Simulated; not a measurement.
# MnCO3: muon sites and local fields

Aim: the sites at which an implanted muon comes to rest in MnCO3, and what a muon-spin experiment would see there. The muon is a hydrogen atom in the runs.

Main program and level: unnamed code; DFT, PBE+U, plane-wave PAW, PAW set soft_2, collinear spin, scalar-relativistic.

### Step 1. The structure

It takes space group R-3c (No. 167, trigonal). The conventional cell has a = 4.773 Å, b = 4.773 Å, c = 15.642 Å, α = 90.00°, β = 90.00°, γ = 120.00°. Nearest to Mn lie 6 O at 2.19 Å. O has 1 C at 1.29 Å and 2 Mn at 2.19 Å nearest. Nearest to C lie 3 O at 1.29 Å. Farther neighbours and most contacts between anions are not listed.

The magnetic order is assumed, not searched for: a collinear antiferromagnetic pattern that fits the cell.

### Step 2. The host

The host is run first, to get the moments from which the muon runs start.

The input, input.yaml:

```yaml
crystal:
  lattice:
    - [2.3865, -4.13353925, 0.0]
    - [0.0, 2.75569283, -5.214]
    - [7.1595, 4.13353925, 0.0]
  atoms:
    - { symbol: Mn, position: [0.25, 0.5, 0.25], spin: 5.0 }
    - { symbol: Mn, position: [0.75, 0.5, 0.75], spin: 5.0 }
    - { symbol: Mn, position: [0.0, 0.0, 0.0], spin: -5.0 }
    - { symbol: Mn, position: [0.5, 0.0, 0.5], spin: -5.0 }
    - { symbol: O, position: [0.24025, 0.75, 0.00975] }
    - { symbol: O, position: [0.74025, 0.75, 0.50975] }
    - { symbol: O, position: [0.1445, 0.75, 0.375] }
    - { symbol: O, position: [0.6445, 0.75, 0.875] }
    - { symbol: O, position: [0.74025, 0.75, 0.24025] }
    - { symbol: O, position: [0.24025, 0.75, 0.74025] }
    - { symbol: O, position: [0.25975, 0.25, 0.49025] }
    - { symbol: O, position: [0.75975, 0.25, 0.99025] }
    - { symbol: O, position: [0.3555, 0.25, 0.125] }
    - { symbol: O, position: [0.8555, 0.25, 0.625] }
    - { symbol: O, position: [0.75975, 0.25, 0.25975] }
    - { symbol: O, position: [0.25975, 0.25, 0.75975] }
    - { symbol: C, position: [0.875, 0.75, 0.375] }
    - { symbol: C, position: [0.375, 0.75, 0.875] }
    - { symbol: C, position: [0.625, 0.25, 0.125] }
    - { symbol: C, position: [0.125, 0.25, 0.625] }
magnetization:
  spin_polarized: true
kpoints:
  mp_grid: { grid: [3, 3, 2] }
scf:
  lower_state_search: "off"
  occupations: { method: fermi_dirac, width: 0.05 }
hamiltonian:
  xc: pbe
  hubbard: [{ species: Mn, l: d, u_eff: 4 }]
output:
  efg:
    contact_densities: true
    quadrupole_moments_barn: { Mn: 0.33, O: -0.02558 }
  forces: true
```

Launch:

```sh
> dft run input.yaml --threads 4 --pin off --max-ram 8192MiB --backend cpu --events-out ev --progress --plain --runs-dir out
```

Numbers of over 12 decimals in the logs are rounded to 6 here.

Log:

```text
[...]
Engine: dft, aarch64-unknown-linux-gnu
Pseudopotentials: kind: paw
Pseudopotential: Mn, paw, valence charge 15, recommended cutoff 420 eV (normal), Mn.paw
Pseudopotential: O, paw, valence charge 6, recommended cutoff 420 eV (normal), O.paw
Pseudopotential: C, paw, valence charge 4, recommended cutoff 420 eV (normal), C.paw
Functional definition: PBE
  parameter kappa = 0.804
  parameter beta = 0.066725
  exchange = pbe_x(kappa = kappa, mu = beta*pi^2/3)
  correlation = pbe_c(beta = beta)
Crystal: 20 atoms, lattice volume = 205.738 Å³
Basis set: ecut = 420 eV, 3993 PW (Γ), exchange–correlation on 64×80×120 points (8 copies of the dense FFT grid, shifted against one another)
Bands: 104, of which v1, the nominal top of the filled ones, is band 74 counted from 1 (73 counted from 0)
Symmetry: 4 space group operations
Space group: R-3 (ITA 148), of the structure as read, at distance tolerance 5.9e-5 Å
[...]
atom   6  O      0.14283342     0.24678626     0.00000501
  atom   7  O      0.14165225    -0.24534414    -0.00000055
  atom   8  O      0.14165225    -0.24534414    -0.00000055
[...]
atom  17  C      0.00079640    -0.00137742     0.00000002
  atom  18  C      0.00079640    -0.00137742     0.00000002
  atom  19  C     -0.00079640     0.00137742    -0.00000002
  atom  20  C     -0.00079640     0.00137742    -0.00000002
  max |Σ_I F_I| component: 1.11e-16 eV/Å
--- PAW observables at the nuclei: V_zz in 10²¹ V/m², potentials from the cell's mean, atoms counted from 1 ---
  atom   1  Mn V_zz =    -1.341427   η = 0.0032   by run symmetry: allowed   C_q = -10.7037 MHz
            electrostatic potential = -3027.366275 V   contact ρ = 87776.137171 e/Å³   contact ρ_s (e/Å³): all electrons -4.806172, valence +4.996049
  atom   2  Mn V_zz =    -1.341427   η = 0.0032   by run symmetry: allowed   C_q = -10.7037 MHz
            electrostatic potential = -3027.366275 V   contact ρ = 87776.137171 e/Å³   contact ρ_s (e/Å³): all electrons -4.806172, valence +4.996049
[...]
Occupation matrices written to <dir>
[key lines of the parts left out:]
SCF converged after 13 iterations
Magnetization: 0.0000 μB (74.0000 up, 74.0000 down)
Free energy (F): -23404.913673 eV
Fermi energy:    9.149627 eV
```

Run time: 13 s. Hardware: 4 threads of Arm Neoverse V1, shared host; peak memory 1 GiB; 51 s of CPU time.

The magnetic ions carry 4.28 μB in their spheres.

The cell carries a net spin moment of 0.00 μB and an absolute one of 19.48 μB, so the moments cancel. Forces of up to 0.29 eV/Å remain, so this geometry is not at rest at this level.

### Step 3. Start at (0.216, 0.416, 0.965), cell charge +1

The muon is put into a void, 1.75 Å from the nearest atom. The cell has one electron fewer, as for a bare positive muon.

Edit input.yaml of step 2 so:

```diff
@@ -6,6 +6,6 @@
   atoms:
-    - { symbol: Mn, position: [0.25, 0.5, 0.25], spin: 5.0 }
-    - { symbol: Mn, position: [0.75, 0.5, 0.75], spin: 5.0 }
-    - { symbol: Mn, position: [0.0, 0.0, 0.0], spin: -5.0 }
-    - { symbol: Mn, position: [0.5, 0.0, 0.5], spin: -5.0 }
+    - { symbol: Mn, position: [0.25, 0.5, 0.25], spin: 4.3 }
+    - { symbol: Mn, position: [0.75, 0.5, 0.75], spin: 4.3 }
+    - { symbol: Mn, position: [0.0, 0.0, 0.0], spin: -4.3 }
+    - { symbol: Mn, position: [0.5, 0.0, 0.5], spin: -4.3 }
     - { symbol: O, position: [0.24025, 0.75, 0.00975] }
@@ -26,4 +26,6 @@
     - { symbol: C, position: [0.125, 0.25, 0.625] }
+    - { symbol: H, position: [0.216, 0.4156, 0.96474] }
 magnetization:
   spin_polarized: true
+total_charge: 1
 kpoints:
@@ -41 +43,5 @@
   forces: true
+# [... lines on directions and stored grids left out ...]
+relax:
+  f_tol: 0.03
+  max_steps: 35
```

Log:

```text
[...]
Crystal: 21 atoms, lattice volume = 205.738 Å³
Basis set: ecut = 420 eV, 3993 PW (Γ), exchange–correlation on 64×80×120 points (8 copies of the dense FFT grid, shifted against one another)
Bands: 104, of which v1, the nominal top of the filled ones, is band 74 counted from 1 (73 counted from 0)
Symmetry: 1 space group operations
[...]
k-points: 10 of 18 (time reversal used)
[...]
Starting moments: Σ|m| = 17.2 μB on 4 of 21 sites
Starting magnetic order: compensated ferrimagnet; no operation exchanges its spin sublattices
[...]
SCF iter   1: F=—  HF=-23471.668437 eV  |F-HF|=—  |Δ(HF+E_count)|=         —  Δρ=3.18e-1 (↑3.17e-1 ↓3.18e-1)  dr2=7.63e2  dr2_m=3.53e1  M=-0.097 μB ∫|m|=5.425 μB  β_m=0.30  ethr=3.10e-3  ⟨swp⟩=6.0  Hψ=7891  notcnv=0  defer=50
[...]
SCF iter  10: F=-23425.647120 eV  HF=-23425.647125 eV  |F-HF|=4.38e-6  |Δ(HF+E_count)|=   8.11e-5  Δρ=6.85e-5 (↑6.85e-5 ↓5.51e-5)  dr2=1.52e-5  dr2_m=3.08e-6  M=0.020 μB ∫|m|=19.503 μB  ethr=1.52e-8  ⟨swp⟩=9.0  Hψ=15192  notcnv=0
SCF 1 converged in 10 iterations: F = -23425.647120 eV  dr2 = 1.52e-5
[...]
relax step   1: F+E_penalty+E_count = -23425.64712039 eV  Δ(F+E_penalty+E_count) = +0.000e0 eV  max|allowed force component| = 2.032e0 eV/Å  Δτ_max = 0.0000 Å  (10 SCF iters, dr2 threshold 2.25e-5 eV, accepted)
[...]
relax step   2: F+E_penalty+E_count = -23426.26035311 eV  Δ(F+E_penalty+E_count) = -6.132e-1 eV  max|allowed force component| = 1.553e0 eV/Å  Δτ_max = 0.1767 Å  (6 SCF iters, dr2 threshold 1.00e-4 eV, accepted)
[...]
relax step   5: F+E_penalty+E_count = -23427.78194112 eV  Δ(F+E_penalty+E_count) = -6.789e-3 eV  max|allowed force component| = 7.987e0 eV/Å  Δτ_max = 0.1969 Å  (6 SCF iters, dr2 threshold 1.00e-4 eV, accepted)
[...]
relax step  10: F+E_penalty+E_count = -23428.64293172 eV  Δ(F+E_penalty+E_count) = -4.389e-3 eV  max|allowed force component| = 4.504e-1 eV/Å  Δτ_max = 0.1075 Å  (6 SCF iters, dr2 threshold 4.58e-5 eV, accepted)
[...]
relax step  15: F+E_penalty+E_count = -23428.69334550 eV  Δ(F+E_penalty+E_count) = -3.708e-3 eV  max|allowed force component| = 1.227e-1 eV/Å  Δτ_max = 0.0335 Å  (8 SCF iters, accepted)
[...]
relax step  19: F+E_penalty+E_count = -23428.69629879 eV  Δ(F+E_penalty+E_count) = -8.873e-5 eV  max|allowed force component| = 9.159e-3 eV/Å  Δτ_max = 0.0034 Å  (6 SCF iters, accepted)
NSCF: frozen V_eff on 10 k-points
[...]
SCF converged after 6 iterations
Magnetization: 0.0000 μB (74.0000 up, 74.0000 down)
Absolute magnetization: 19.4958 μB (∫|ρ↑−ρ↓|, with the PAW one-centre terms)
[...]
Per-site moments (μB) at R_I (Å): [(4.197805, 0.870880), (4.207947, 0.875587), (-4.216081, 0.878608), (-4.246070, 0.891117), (-0.00202405, 0.530100), (0.00180322, 0.530551), (0.000981589, 0.532267), (0.000160052, 0.542618), (0.00231086, 0.532674), (-0.00228142, 0.525393), (0.00119644, 0.531707), (0.00164711, 0.520694), (0.00156415, 0.421289), (-0.000292723, 0.532250), (-0.00295177, 0.517212), (0.00186991, 0.533174), (0.000592118, 0.530551), (-0.000327994, 0.525393), (-0.000813163, 0.517212), (0.000300435, 0.531707), (-4.400036379561147e-5, 0.421289)]
Free energy (F): -23428.696299 eV
[...]
Internal energy: -23428.696299 eV  (E = F + TS)
E sigma→0 (E₀):  -23428.696299 eV
Fermi energy:    9.203262 eV
[...]
--- Forces (eV/Å), atoms counted from 1 ---
  atom   1  Mn     0.00328613     0.00182337    -0.00006656
  atom   2  Mn     0.00004406     0.00010755    -0.00074634
  atom   3  Mn    -0.00168496    -0.00122140     0.00539995
  atom   4  Mn     0.00101113     0.00106815     0.00053592
  atom   5  O      0.00368646     0.00717085    -0.00265067
  atom   6  O     -0.00222078     0.00073380    -0.00151701
  atom   7  O     -0.00077905     0.00028940     0.00019375
  atom   8  O      0.00303396    -0.00207688     0.00180108
[...]
atom  18  C     -0.00588388    -0.00248649    -0.00319515
  atom  19  C      0.00246669    -0.00915968    -0.00153043
  atom  20  C     -0.00085761     0.00178546    -0.00027131
  atom  21  H     -0.00228082    -0.00613793    -0.00423477
  max |Σ_I F_I| component: 1.05e-4 eV/Å
[...]
atom   1  Mn V_zz =    -1.937391   η = 0.6373   by run symmetry: allowed   C_q = -15.4591 MHz
[...]
atom   4  Mn V_zz =    +1.656528   η = 0.6543   by run symmetry: allowed   C_q = +13.2180 MHz
[...]
--- Band table (eV; the first three rows and the last of 20) ---
[...]
Occupation matrices written to <dir>
--- Relaxed structure (19 steps of the walk, 19 accepted, 0 SCFs on fresh bases) ---
  F+E_penalty+E_count = -23428.69629879 eV   max|allowed force component| = 9.159e-3 eV/Å
  atoms:
    - { symbol: Mn, position: [0.241012, 0.514998, 0.266889] }
    - { symbol: Mn, position: [0.736484, 0.494618, 0.729111] }
    - { symbol: Mn, position: [-0.036195, -0.026419, -0.010323] }
    - { symbol: Mn, position: [0.484899, -0.00128139, 0.503401] }
    - { symbol: O, position: [0.219667, 0.746107, 0.011363] }
    - { symbol: O, position: [0.722330, 0.754164, 0.503170] }
    - { symbol: O, position: [0.139526, 0.774705, 0.366955] }
    - { symbol: O, position: [0.593670, 0.703546, 0.878939] }
    - { symbol: O, position: [0.727536, 0.753857, 0.232940] }
    - { symbol: O, position: [0.211248, 0.753730, 0.738989] }
    - { symbol: O, position: [0.260866, 0.256920, 0.491554] }
    - { symbol: O, position: [0.774073, 0.253956, 0.986888] }
    - { symbol: O, position: [0.383151, 0.288129, 0.112783] }
    - { symbol: O, position: [0.842793, 0.236550, 0.627308] }
    - { symbol: O, position: [0.759621, 0.238478, 0.261119] }
    - { symbol: O, position: [0.247237, 0.239591, 0.764578] }
    - { symbol: C, position: [0.863318, 0.762277, 0.367920] }
    - { symbol: C, position: [0.337547, 0.737479, 0.874393] }
    - { symbol: C, position: [0.653751, 0.256082, 0.122183] }
    - { symbol: C, position: [0.116617, 0.243788, 0.627619] }
    - { symbol: H, position: [0.436850, 0.434324, 1.006963] }
```

Wall time 4.3 min (4 threads); peak memory 1.1 GiB; 17 min of CPU time.

Step by step:

```
step  energy less that of the first step (eV)  largest force component (eV/Å)
   1                                   0.0000                          2.0324
   2                                  -0.6132                          1.5527
   3                                  -1.3371                          2.4972
   4                                  -2.1280                          2.8860
   5                                  -2.1348                          7.9874
   6                                  -2.6886                          1.4389
   7                                  -2.8895                          0.7001
   8                                  -2.9577                          0.8905
   9                                  -2.9914                          0.4366
  10                                  -2.9958                          0.4504
  11                                  -3.0141                          0.1215
  12                                  -3.0201                          0.1537
  13                                  -3.0298                          0.4916
  14                                  -3.0425                          0.1044
  15                                  -3.0462                          0.1227
  16                                  -3.0484                          0.0866
  17                                  -3.0486                          0.0718
  18                                  -3.0491                          0.0303
  19                                  -3.0492                          0.0092
```

The atoms that moved most (Å):

```
atom      dx      dy      dz  length
 H21   0.829  -0.687  -0.098   1.081
  O8  -0.093   0.098   0.242   0.278
 Mn3  -0.160   0.034   0.138   0.214
 O13  -0.021  -0.060  -0.199   0.209
 Mn1   0.099   0.148  -0.078   0.195
 Mn2  -0.182  -0.045   0.028   0.189
 C18  -0.094   0.118   0.065   0.164
  O7  -0.069   0.055  -0.129   0.156
```

Final coordinates:

```
Mn O C H
1.0
     2.38650   -4.13354    0.00000
     0.00000    2.75569   -5.21400
     7.15950    4.13354    0.00000
Mn O C H
4 12 4 1
Direct
  0.24101 0.51500 0.26689
  0.73648 0.49462 0.72911
  0.96381 0.97358 0.98968
  0.48490 0.99872 0.50340
  0.21967 0.74611 0.01136
  0.72233 0.75416 0.50317
  0.13953 0.77470 0.36696
  0.59367 0.70355 0.87894
  0.72754 0.75386 0.23294
  0.21125 0.75373 0.73899
  0.26087 0.25692 0.49155
  0.77407 0.25396 0.98689
  0.38315 0.28813 0.11278
  0.84279 0.23655 0.62731
  0.75962 0.23848 0.26112
  0.24724 0.23959 0.76458
  0.86332 0.76228 0.36792
  0.33755 0.73748 0.87439
  0.65375 0.25608 0.12218
  0.11662 0.24379 0.62762
  0.43685 0.43432 0.00696
```

Nearest to the muon at the end: O 1.02 Å, O 1.57 Å, C 1.87 Å, C 2.10 Å, O 2.28 Å, O 2.46 Å. Contact field -0.002 T.

Local field by direction of the up moments, on the Cartesian axes of the input's lattice (dipolar tensor of the spin density, contact field, Lorentz field 0.000 T):

```csv
moments along,dipolar field (T),|B| (T),precession (MHz)
x,"0.158, 0.666, 0.249",0.728,98.7
y,"0.666, 0.788, -0.168",1.044,141.5
z,"0.249, -0.168, -0.946",0.994,134.7
```

The relaxation ends 145 meV an atom lower, with a largest force component of 0.0092 eV/Å.

[end of part 1 of 2]

[Logs are printed without paths, hosts, clocks, repeated set-up lines and the standing remarks that a program may print on its own settings, such as how far it seeks lower states.]

[Hosts, paths, dates, database ids (printed as entryN), source tags and the programs' standing remarks are cut or masked in the printed files.]
